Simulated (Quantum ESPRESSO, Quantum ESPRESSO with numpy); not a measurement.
# K2Se: band edges, effective masses and transport, part 5 of 5

Aim: where do the bands of K2Se have their extrema, how heavy are electrons and holes, and what Seebeck coefficient follows?

Quantum ESPRESSO 7.5; DFT LDA, scalar-relativistic, plane waves, GBRV ultrasoft pseudopotentials.

So far, gap on the ground-state mesh (eV): step 2 (a first look on a coarse mesh) 1.89; step 3 (relaxation) 2.11. The relaxed cell has a = 7.407 Å (conventional setting).

**7. Curvature at the band edges**

Central differences along 13 directions give the curvature at each extremum. Two step lengths are used, which the caption names.

bands.in

```
 &control
  verbosity = 'high'
    calculation='bands',
    prefix='x',
    outdir='./tmp',
    pseudo_dir='./pseudo',
 /
 &system
  nbnd = 21
    ibrav=0,
    nat=3,
    ntyp=2,
    ecutwfc=40.0,
    ecutrho=240.0,
    occupations='fixed',
 /
 &electrons
  diago_full_acc = .true.
  diago_thr_init = 1.0d-9
    conv_thr=1.0d-12,
    mixing_beta=0.7,
    electron_maxstep=100,
 /
ATOMIC_SPECIES
 K      39.0983  K.upf
 Se     78.9710  Se.upf
CELL_PARAMETERS angstrom
     0.000000000    3.703401391    3.703401391
     3.703401391    0.000000000    3.703401391
     3.703401391    3.703401391    0.000000000
ATOMIC_POSITIONS crystal
 K      0.250000000   0.250000000   0.250000000
 K      0.750000000   0.750000000   0.750000000
 Se     0.000000000   0.000000000   0.000000000
K_POINTS crystal
 106
   0.000000000  0.000000000  0.000000000 1
   0.000000000  0.004715317  0.004715317 1
   0.004715317  0.000000000  0.004715317 1
   0.004715317  0.004715317  0.000000000 1
   0.003334233  0.003334233  0.006668465 1
  -0.003334233  0.003334233  0.000000000 1
   0.003334233  0.006668465  0.003334233 1
  -0.003334233  0.000000000  0.003334233 1
      [... 98 more points cut here ...]
```

Command:

```
> OMP_NUM_THREADS=1 mpirun -n 4 pw.x -nk 4 -in bands.in > bands.out
```

Log:

```text
[banner, memory and clock lines left out]
Program PWSCF v.7.5

     Atomic positions and unit cell read from directory:
     ./tmp/x.save/

     Message from routine setup:
     using ibrav=0 with symmetry is DISCOURAGED, use correct ibrav instead

     G-vector sticks info

     bravais-lattice index     =            0
     lattice parameter (alat)  =       9.8973  a.u.
     unit-cell volume          =     685.5339 (a.u.)^3
     number of atoms/cell      =            3
     number of atomic types    =            2
     number of electrons       =        24.00
     number of Kohn-Sham states=           21
     kinetic-energy cutoff     =      40.0000  Ry
     charge density cutoff     =     240.0000  Ry
     Exchange-correlation= SLA  PZ   NOGX NOGC
                           (   1   1   0   0   0   0   0)

     celldm(1)=   9.897253  celldm(2)=   0.000000  celldm(3)=   0.000000
     celldm(4)=   0.000000  celldm(5)=   0.000000  celldm(6)=   0.000000

     crystal axes: (cart. coord. in units of alat)
               a(1) = (   0.000000   0.707107   0.707107 )
               a(2) = (   0.707107   0.000000   0.707107 )
               a(3) = (   0.707107   0.707107   0.000000 )

     reciprocal axes: (cart. coord. in units 2 pi/alat)
               b(1) = ( -0.707107  0.707107  0.707107 )
               b(2) = (  0.707107 -0.707107  0.707107 )
               b(3) = (  0.707107  0.707107 -0.707107 )

     PseudoPot. # 1 for K  read from file:
     ./pseudo/K.upf
     Pseudo is Ultrasoft + core correction, Zval =  9.0
     Using radial grid of  841 points,  6 beta functions with:
                l(1) =   0
                l(2) =   0
                l(3) =   1
                l(4) =   1
                l(5) =   2
                l(6) =   2
     Q(r) pseudized with  6 coefficients,  rinner =    1.500   1.500   1.500
                                                       1.500   1.500

     PseudoPot. # 2 for Se read from file:
     ./pseudo/Se.upf
     Pseudo is Ultrasoft + core correction, Zval =  6.0
     Using radial grid of  877 points,  6 beta functions with:
                l(1) =   0
                l(2) =   0
                l(3) =   1
                l(4) =   1
                l(5) =   2
                l(6) =   2
     Q(r) pseudized with  8 coefficients,  rinner =    1.300   1.300   1.300
                                                       1.300   1.300

     atomic species   valence    mass     pseudopotential
     K                 9.00    39.09830     K ( 1.00)
     Se                6.00    78.97100     Se( 1.00)

     48 Sym. Ops., with inversion, found

   Cartesian axes

     site n.     atom                  positions (alat units)
         1        K      tau(   1) = (   0.3535534   0.3535534   0.3535534  )
         2        K      tau(   2) = (   1.0606602   1.0606602   1.0606602  )
         3        Se     tau(   3) = (   0.0000000   0.0000000   0.0000000  )

   Crystallographic axes

     site n.     atom                  positions (cryst. coord.)
         1        K      tau(   1) = (  0.2500000  0.2500000  0.2500000  )
         2        K      tau(   2) = (  0.7500000  0.7500000  0.7500000  )
         3        Se     tau(   3) = (  0.0000000  0.0000000  0.0000000  )

     number of k points=   106
                       cart. coord. in units 2pi/alat
        k(    1) = (   0.0000000   0.0000000   0.0000000), wk =   0.0188679
        k(    2) = (   0.0066685   0.0000000  -0.0000000), wk =   0.0188679
        k(    3) = (   0.0000000   0.0066685  -0.0000000), wk =   0.0188679
        k(    4) = (  -0.0000000   0.0000000   0.0066685), wk =   0.0188679
        k(    5) = (   0.0047153   0.0047153   0.0000000), wk =   0.0188679
        k(    6) = (   0.0047153  -0.0047153   0.0000000), wk =   0.0188679
        [...]

                       cryst. coord.
        k(    1) = (   0.0000000   0.0000000   0.0000000), wk =   0.0188679
        k(    2) = (   0.0000000   0.0047153   0.0047153), wk =   0.0188679
        k(    3) = (   0.0047153   0.0000000   0.0047153), wk =   0.0188679
        k(    4) = (   0.0047153   0.0047153   0.0000000), wk =   0.0188679
        k(    5) = (   0.0033342   0.0033342   0.0066685), wk =   0.0188679
        k(    6) = (  -0.0033342   0.0033342   0.0000000), wk =   0.0188679
        [...]

     Dense  grid:    43143 G-vectors     FFT dimensions: (  50,  50,  50)

     Smooth grid:    23409 G-vectors     FFT dimensions: (  40,  40,  40)

     Dynamical RAM for                 wfc:       0.94 MB

     Dynamical RAM for     wfc (w. buffer):       0.94 MB

     Dynamical RAM for           str. fact:       1.32 MB

     Dynamical RAM for           local pot:       0.00 MB

     Dynamical RAM for          nlocal pot:       2.41 MB

     Dynamical RAM for                qrad:       2.49 MB

     Dynamical RAM for          rho,v,vnew:       4.84 MB

     Dynamical RAM for           G-vectors:       2.65 MB

     Dynamical RAM for          h,s,v(r/c):       0.08 MB

     Dynamical RAM for          <psi|beta>:       0.02 MB

     Dynamical RAM for                 psi:       1.88 MB

     Dynamical RAM for                hpsi:       1.88 MB

     Dynamical RAM for                spsi:       1.88 MB

     Dynamical RAM for      wfcinit/wfcrot:       1.89 MB

     Dynamical RAM for           addusdens:      31.43 MB

     The potential is recalculated from file :
     ./tmp/x.save/charge-density

     Starting wfcs are   20 randomized atomic wfcs +    1 random wfcs

     Band Structure Calculation
     Davidson diagonalization with overlap

     Computing kpt #:     1  of    27 on this pool

     Computing kpt #:     2  of    27 on this pool

     Computing kpt #:     3  of    27 on this pool

     Computing kpt #:     4  of    27 on this pool

     Computing kpt #:     5  of    27 on this pool

     Computing kpt #:     6  of    27 on this pool

     Computing kpt #:     7  of    27 on this pool

     Computing kpt #:     8  of    27 on this pool

     Computing kpt #:     9  of    27 on this pool

     Computing kpt #:    10  of    27 on this pool

     Computing kpt #:    11  of    27 on this pool

     Computing kpt #:    12  of    27 on this pool

     Computing kpt #:    13  of    27 on this pool

     Computing kpt #:    14  of    27 on this pool

     Computing kpt #:    15  of    27 on this pool

     Computing kpt #:    16  of    27 on this pool

[...]
Computing kpt #:    20  of    27 on this pool

     Computing kpt #:    21  of    27 on this pool

     Computing kpt #:    22  of    27 on this pool

     Computing kpt #:    23  of    27 on this pool

     Computing kpt #:    24  of    27 on this pool

     Computing kpt #:    25  of    27 on this pool

     Computing kpt #:    26  of    27 on this pool

     Computing kpt #:    27  of    27 on this pool

     ethr =  1.00E-09,  avg # of iterations = 83.3

     End of band structure calculation

          k = 0.0000 0.0000 0.0000 (  2891 PWs)   bands (ev):

   -26.0806 -25.9902  -9.8866  -9.8866  -9.8866  -9.6293  -9.6293  -9.6293
    -7.4448   2.4954   2.4954   2.4954   4.8546   7.8964   7.8964  10.2524
    10.2524  10.2524  10.8191  10.8191  10.8191

          k = 0.0067 0.0000-0.0000 (  2891 PWs)   bands (ev):

   -26.0806 -25.9902  -9.8866  -9.8866  -9.8865  -9.6294  -9.6293  -9.6293
    -7.4447   2.4950   2.4955   2.4955   4.8554   7.8963   7.8966  10.2520
    10.2522  10.2522  10.8178  10.8193  10.8193

          k = 0.0000 0.0067-0.0000 (  2891 PWs)   bands (ev):

   -26.0806 -25.9902  -9.8866  -9.8866  -9.8865  -9.6294  -9.6293  -9.6293
    -7.4447   2.4950   2.4955   2.4955   4.8554   7.8963   7.8966  10.2520
    10.2522  10.2522  10.8178  10.8193  10.8193

          k =-0.0000 0.0000 0.0067 (  2891 PWs)   bands (ev):

   -26.0806 -25.9902  -9.8866  -9.8866  -9.8865  -9.6294  -9.6293  -9.6293
    -7.4447   2.4950   2.4955   2.4955   4.8554   7.8963   7.8966  10.2520
    10.2522  10.2522  10.8178  10.8193  10.8193

     [... levels at further points cut ...]
          k =-0.6686-0.0385-0.0385 (  2925 PWs)   bands (ev):

   -26.0484 -26.0188 -10.1645  -9.9574  -9.9564  -9.5909  -9.5902  -9.5571
    -7.1113   1.8229   2.7275   2.7422   5.9424   7.6903   9.0361   9.4675
     9.9990  10.0678  10.4796  10.6765  10.7577

     XML data file, pseudopotentials, collected wavefunctions
```

Wall time 55 s (4 MPI ranks of Arm Neoverse V2, shared host); peak memory 0.09 GiB.

This step gave:

* gap: 2.11 eV
* least direct gap at the extrema: 2.359 eV

Principal masses from central differences at 0.008 and 0.03 1/Å; none where several bands meet, where no mass tensor could be fitted or where the gap at the point is too small for a parabola; 0.04 and 0.08 1/Å away from Γ, extrapolated to zero step, since the plane-wave count jumps with k. Band extrema:

| band | point | k1 | k2 | k3 | valleys in the zone | degeneracy | E - E_VBM (eV) | direct gap there (eV) | m1 (m_e) | m2 (m_e) | m3 (m_e) | DOS mass of one valley (m_e) | conductivity mass (m_e) | non-parabolicity (1/eV) |
| --- | --- | --- | --- | --- | --- | --- | --- | --- | --- | --- | --- | --- | --- | --- |
| conduction | Γ | 0 | 0 | 0 | 1 | 1 | 2.11 | 2.359 | 0.301 | 0.301 | 0.301 | 0.301 | 0.301 | - |
| valence | X | 0 | 0.5 | 0.5 | 3 | 2 | 0 | 3.173 | - | - | - | - | - | - |

Cartesian directions of the cell. Directional masses, by row:

| band | point | branch from the edge | offset from the edge (eV) | m along 100 (m_e) | m along 010 (m_e) | m along 001 (m_e) | m along 110 (m_e) | m along 101 (m_e) | m along 011 (m_e) | m along 111 (m_e) |
| --- | --- | --- | --- | --- | --- | --- | --- | --- | --- | --- |
| conduction | Γ | 1 | 0 | 0.301 | 0.301 | 0.301 | 0.301 | 0.301 | 0.301 | 0.301 |
| valence | X | 1 | 0 | 4.84 | 13.2 | 13.2 | 7.03 | 7.03 | 22.2 | 10.1 |
| valence | X | 2 | 0 | 4.84 | 1.07 | 1.07 | 1.76 | 1.76 | 1.04 | 1.41 |

The band alignment (eV, zero at the valence-band maximum):

|  | energy (eV) |
| --- | --- |
| conduction Γ | 2.11 |
| valence X | 0.00 |
| valence X | 0.00 |

The refined gap is 2.110 eV, within a few meV of the value on the ground-state mesh.

**8. Transport from the interpolated bands**

The bands are interpolated by star functions and summed on a fine mesh. With rigid bands and one relaxation time τ, the Seebeck coefficient is free of τ and the conductivities scale with it.

This step: DFT LDA, scalar-relativistic, plane waves, GBRV ultrasoft pseudopotentials (Quantum ESPRESSO with numpy post-processing).

Numbers from this step:

```
hole density-of-states mass at 300 K     : 26.3 m_e, all valleys
electron density-of-states mass at 300 K : 0.306 m_e, all valleys; rough where light
gap used                                 : 2.11 eV
```

Rigid bands, constant relaxation time; rows that the mesh does not resolve are left out; x, y and z agree. Transport, by row, the first 40 of 47 rows:

| T (K) | doping (cm^-3, + holes) | mu - E_VBM (eV) | S x (uV/K) | sigma/tau x (1/(Ω m s)) | kappa_e/tau x (W/(m K s)) | S² sigma/tau x (W/(m K² s)) | R_H, B along z (cm³/C) | Lorenz number (1e-8 V²/K²) | conductivity mass (m_e) | minority/majority carriers | mean S with tau ~ 1/DOS (uV/K) |
| --- | --- | --- | --- | --- | --- | --- | --- | --- | --- | --- | --- |
| 300 | -1.00e21 | 3.045 | -10.7 | 5.68e19 | 4.16e14 | 6.54e9 | -0.00624 | 2.44 | 0.496 | 2.40e-51 | 1.3 |
| 300 | -3.00e20 | 2.584 | -22.1 | 2.18e19 | 1.58e14 | 1.06e10 | -0.0208 | 2.42 | 0.387 | 4.30e-43 | -10 |
| 300 | -1.00e20 | 2.351 | -44.1 | 8.15e18 | 5.75e13 | 1.58e10 | -0.0625 | 2.35 | 0.346 | 1.10e-38 | -29.5 |
| 300 | -3.00e19 | 2.217 | -90.6 | 2.60e18 | 1.70e13 | 2.14e10 | -0.208 | 2.18 | 0.325 | 6.40e-36 | -61.1 |
| 300 | -1.00e19 | 2.152 | -158.2 | 8.92e17 | 5.34e12 | 2.23e10 | -0.623 | 2 | 0.316 | 2.40e-34 | -119 |
| 300 | -3.00e18 | 2.107 | -250.5 | 2.70e17 | 1.53e12 | 1.70e10 | -2.07 | 1.89 | 0.312 | 4.50e-33 | -204.3 |
| 300 | -1.00e18 | 2.075 | -341.7 | 9.04e16 | 5.03e11 | 1.06e10 | -6.22 | 1.85 | 0.312 | 4.70e-32 | -292.7 |
| 300 | -1.00e17 | 2.013 | -538.5 | 9.05e15 | 4.99e10 | 2.63e9 | -62.2 | 1.84 | 0.311 | 5.10e-30 | -488.2 |
| 300 | 1.00e17 | 0.2696 | 1080 | 2.58e14 | 1.08e9 | 3.01e8 | 143 | 1.39 | 10.9 | 5.10e-30 | 1085 |
| 300 | 1.00e18 | 0.2101 | 881.7 | 2.58e15 | 1.08e10 | 2.00e9 | 14.3 | 1.39 | 10.9 | 5.10e-32 | 886.8 |
| 300 | 3.00e18 | 0.1817 | 787 | 7.73e15 | 3.23e10 | 4.79e9 | 4.77 | 1.39 | 10.9 | 5.70e-33 | 792.1 |
| 300 | 1.00e19 | 0.1505 | 683.3 | 2.58e16 | 1.08e11 | 1.20e10 | 1.43 | 1.4 | 10.9 | 5.10e-34 | 688.4 |
| 300 | 3.00e19 | 0.1221 | 588.6 | 7.72e16 | 3.24e11 | 2.68e10 | 0.477 | 1.4 | 10.9 | 5.70e-35 | 593.9 |
| 300 | 1.00e20 | 0.0907 | 484.9 | 2.57e17 | 1.08e12 | 6.05e10 | 0.143 | 1.4 | 11 | 5.10e-36 | 490.4 |
| 300 | 3.00e20 | 0.0618 | 390.4 | 7.69e17 | 3.25e12 | 1.17e11 | 0.0479 | 1.41 | 11 | 5.50e-37 | 396.7 |
| 300 | 1.00e21 | 0.0285 | 287.2 | 2.54e18 | 1.10e13 | 2.09e11 | 0.0146 | 1.44 | 11.1 | 4.60e-38 | 296 |
| 600 | -1.00e21 | 3.033 | -24.3 | 5.63e19 | 8.54e14 | 3.32e10 | -0.00629 | 2.53 | 0.501 | 2.50e-25 | 10.4 |
| 600 | -3.00e20 | 2.579 | -44.3 | 2.16e19 | 3.04e14 | 4.25e10 | -0.0208 | 2.34 | 0.391 | 5.40e-21 | -21.6 |
| 600 | -1.00e20 | 2.341 | -84.8 | 8.03e18 | 1.06e14 | 5.77e10 | -0.0626 | 2.19 | 0.351 | 1.60e-18 | -56.2 |
| 600 | -3.00e19 | 2.196 | -156.2 | 2.54e18 | 3.05e13 | 6.20e10 | -0.208 | 2 | 0.333 | 8.80e-17 | -115.5 |
| 600 | -1.00e19 | 2.113 | -239 | 8.63e17 | 9.83e12 | 4.93e10 | -0.625 | 1.9 | 0.326 | 1.30e-15 | -193 |
| 600 | -3.00e18 | 2.041 | -338.2 | 2.61e17 | 2.90e12 | 2.98e10 | -2.08 | 1.85 | 0.324 | 1.80e-14 | -289.6 |
| 600 | -1.00e18 | 1.981 | -431.6 | 8.71e16 | 9.62e11 | 1.62e10 | -6.25 | 1.84 | 0.323 | 1.70e-13 | -382.1 |
| 600 | -1.00e17 | 1.861 | -629.4 | 8.72e15 | 9.60e10 | 3.45e9 | -62.5 | 1.83 | 0.323 | 1.70e-11 | -579.5 |
| 600 | 1.00e17 | 0.5797 | 1132 | 2.40e14 | 1.68e9 | 3.07e8 | 148 | 1.17 | 11.8 | 1.70e-11 | - |
| 600 | 1.00e18 | 0.4606 | 934 | 2.40e15 | 1.68e10 | 2.09e9 | 14.8 | 1.17 | 11.8 | 1.70e-13 | 974.8 |
| 600 | 3.00e18 | 0.4038 | 839.4 | 7.19e15 | 5.05e10 | 5.07e9 | 4.92 | 1.17 | 11.8 | 1.90e-14 | 880.1 |
| 600 | 1.00e19 | 0.3415 | 735.6 | 2.40e16 | 1.69e11 | 1.30e10 | 1.48 | 1.17 | 11.8 | 1.70e-15 | 776.4 |
| 600 | 3.00e19 | 0.2847 | 640.9 | 7.19e16 | 5.06e11 | 2.95e10 | 0.492 | 1.17 | 11.8 | 1.90e-16 | 681.7 |
| 600 | 1.00e20 | 0.2222 | 537.2 | 2.40e17 | 1.69e12 | 6.91e10 | 0.148 | 1.17 | 11.8 | 1.70e-17 | 578.1 |
| 600 | 3.00e20 | 0.1648 | 442.4 | 7.18e17 | 5.07e12 | 1.41e11 | 0.0492 | 1.18 | 11.8 | 1.90e-18 | 483.6 |
| 600 | 1.00e21 | 0.1002 | 338.5 | 2.39e18 | 1.70e13 | 2.73e11 | 0.0148 | 1.19 | 11.8 | 1.60e-19 | 380.5 |
| 900 | -3.00e20 | 2.569 | -65.9 | 2.14e19 | 4.34e14 | 9.26e10 | -0.0209 | 2.26 | 0.396 | 1.50e-13 | -33.8 |
| 900 | -1.00e20 | 2.324 | -119.8 | 7.86e18 | 1.47e14 | 1.13e11 | -0.0627 | 2.07 | 0.358 | 1.10e-11 | -82.4 |
| 900 | -3.00e19 | 2.162 | -202.7 | 2.47e18 | 4.27e13 | 1.01e11 | -0.209 | 1.92 | 0.343 | 2.80e-10 | -157.6 |
| 900 | -1.00e19 | 2.055 | -290.4 | 8.35e17 | 1.40e13 | 7.04e10 | -0.627 | 1.86 | 0.337 | 3.40e-9 | -241.9 |
| 900 | -3.00e18 | 1.954 | -391.6 | 2.52e17 | 4.17e12 | 3.86e10 | -2.09 | 1.84 | 0.336 | 4.10e-8 | -341.7 |
| 900 | -1.00e18 | 1.867 | -485.5 | 8.41e16 | 1.39e12 | 1.98e10 | -6.26 | 1.83 | 0.335 | 3.80e-7 | -435.2 |
| 900 | -1.00e17 | 1.687 | -683.6 | 8.42e15 | 1.39e11 | 3.93e9 | -62.6 | 1.83 | 0.335 | 3.90e-5 | -633.1 |
| 900 | 1.00e17 | 0.8994 | 1146 | 2.30e14 | 4.06e9 | 3.03e8 | 123 | 1.96 | 12.2 | 3.90e-5 | - |

Mean of the diagonal. Seebeck coefficient against p-type doping:

| p-type doping (cm^-3) | 300 K (μV/K) | 600 K (μV/K) | 900 K (μV/K) |
| --- | --- | --- | --- |
| 1.0e17 | 1080 | 1132 | 1146 |
| 1.0e18 | 882 | 934 | 952 |
| 3.0e18 | 787 | 839 | 857 |
| 1.0e19 | 683 | 736 | 753 |
| 3.0e19 | 589 | 641 | 659 |
| 1.0e20 | 485 | 537 | 555 |
| 3.0e20 | 390 | 442 | 460 |
| 1.0e21 | 287 | 338 | 356 |

The density of states has structure finer than the step of the table below, so its rows give means over 0.2 eV, whole bins alone (the curve runs from -1.5 to 3.6 eV). Peaks (eV: height): -0.72: 11.0, -0.18: 17.1, -0.04: 19.2.

Table of density of states by energy, zero at the valence-band maximum; means over each step:

| energy (eV) | density of states (states/eV/cell) |
| --- | --- |
| -1.2 | 0 |
| -1.0 | 0.144 |
| -0.8 | 4.45 |
| -0.6 | 5.09 |
| -0.4 | 2.27 |
| -0.2 | 10.0 |
| 0.0 | 8.01 |
| 0.2 | 0 |
| 0.4 | 0 |
| 0.6 | 0 |
| 0.8 | 0 |
| 1.0 | 0 |
| 1.2 | 0 |
| 1.4 | 0 |
| 1.6 | 0 |
| 1.8 | 0 |
| 2.0 | 0 |
| 2.2 | 0.0344 |
| 2.4 | 0.0756 |
| 2.6 | 0.109 |
| 2.8 | 0.149 |
| 3.0 | 0.197 |
| 3.2 | 0.617 |
| 3.4 | 1.87 |

Settings: bands on 14×14×14 points, 692 star functions (5 a point), sums on 90×90×90; no shift of the gap.

The thermal density-of-states mass of electrons, 0.31 mₑ, agrees with 0.30 mₑ from the curvature and the valley count.

**9. Outcome**

| Quantity | Value |
| --- | --- |
| gap | 2.110 eV, indirect |
| valence-band maximum | X |
| conduction-band minimum | Γ |
| electron masses (mₑ) | 0.301, 0.301, 0.301 |
| hole valleys | 3 |
| hole masses along [100], from the top branch down (mₑ) | 4.84, 4.84 |
| hole masses along [111], from the top branch down (mₑ) | 10.1, 1.41 |
| Seebeck coefficient at 300 K, n-type 1e19 cm⁻³ (x, y, z) | -158, -158, -158 µV/K |
| Seebeck coefficient at 300 K, p-type 1e19 cm⁻³ (x, y, z) | 683, 683, 683 µV/K |

K2Se has an indirect gap of 2.11 eV at this level, from X to Γ, with conductivity masses of 0.30 mₑ (from the curvature) for electrons and 11 mₑ (thermal average) for holes. The conduction valley is nearly isotropic. The valence top is 2-fold degenerate, so holes have several branches whose masses depend on direction. At 1e20 cm⁻³ and 300 K the power factor over τ is larger for holes, by a factor of 3.8; equal relaxation times are assumed, which favours heavy bands. Between 1e17 and 1e18 cm⁻³ the Seebeck coefficient of holes falls by 198 µV/K, the (k/e) ln 10 = 198 µV/K a decade of a non-degenerate gas. At 300 K and 1e18 cm⁻³ the holes give a Lorenz number of 1.39e-8 V²/K², against 1.86e-8 for one parabolic band: bands that are flat along one direction or narrow against kT pull it down (1.49e-8 in two dimensions). Holes this heavy tend to trap themselves as small polarons, for which band transport fails. Semilocal functionals usually give gaps that are too small, and light masses that are too light along with them. Spin–orbit coupling is left out, which can shift and split bands of the heavier elements.

[Launcher and loader lines and one remark on files are left out of these logs.]

[Logs are printed without paths, hosts, clocks, repeated set-up lines and the standing remarks that a program may print on its own settings, such as how far it seeks lower states.]

[Hosts, paths, dates, database ids (printed as entryN), source tags and the programs' standing remarks are cut or masked in the printed files.]
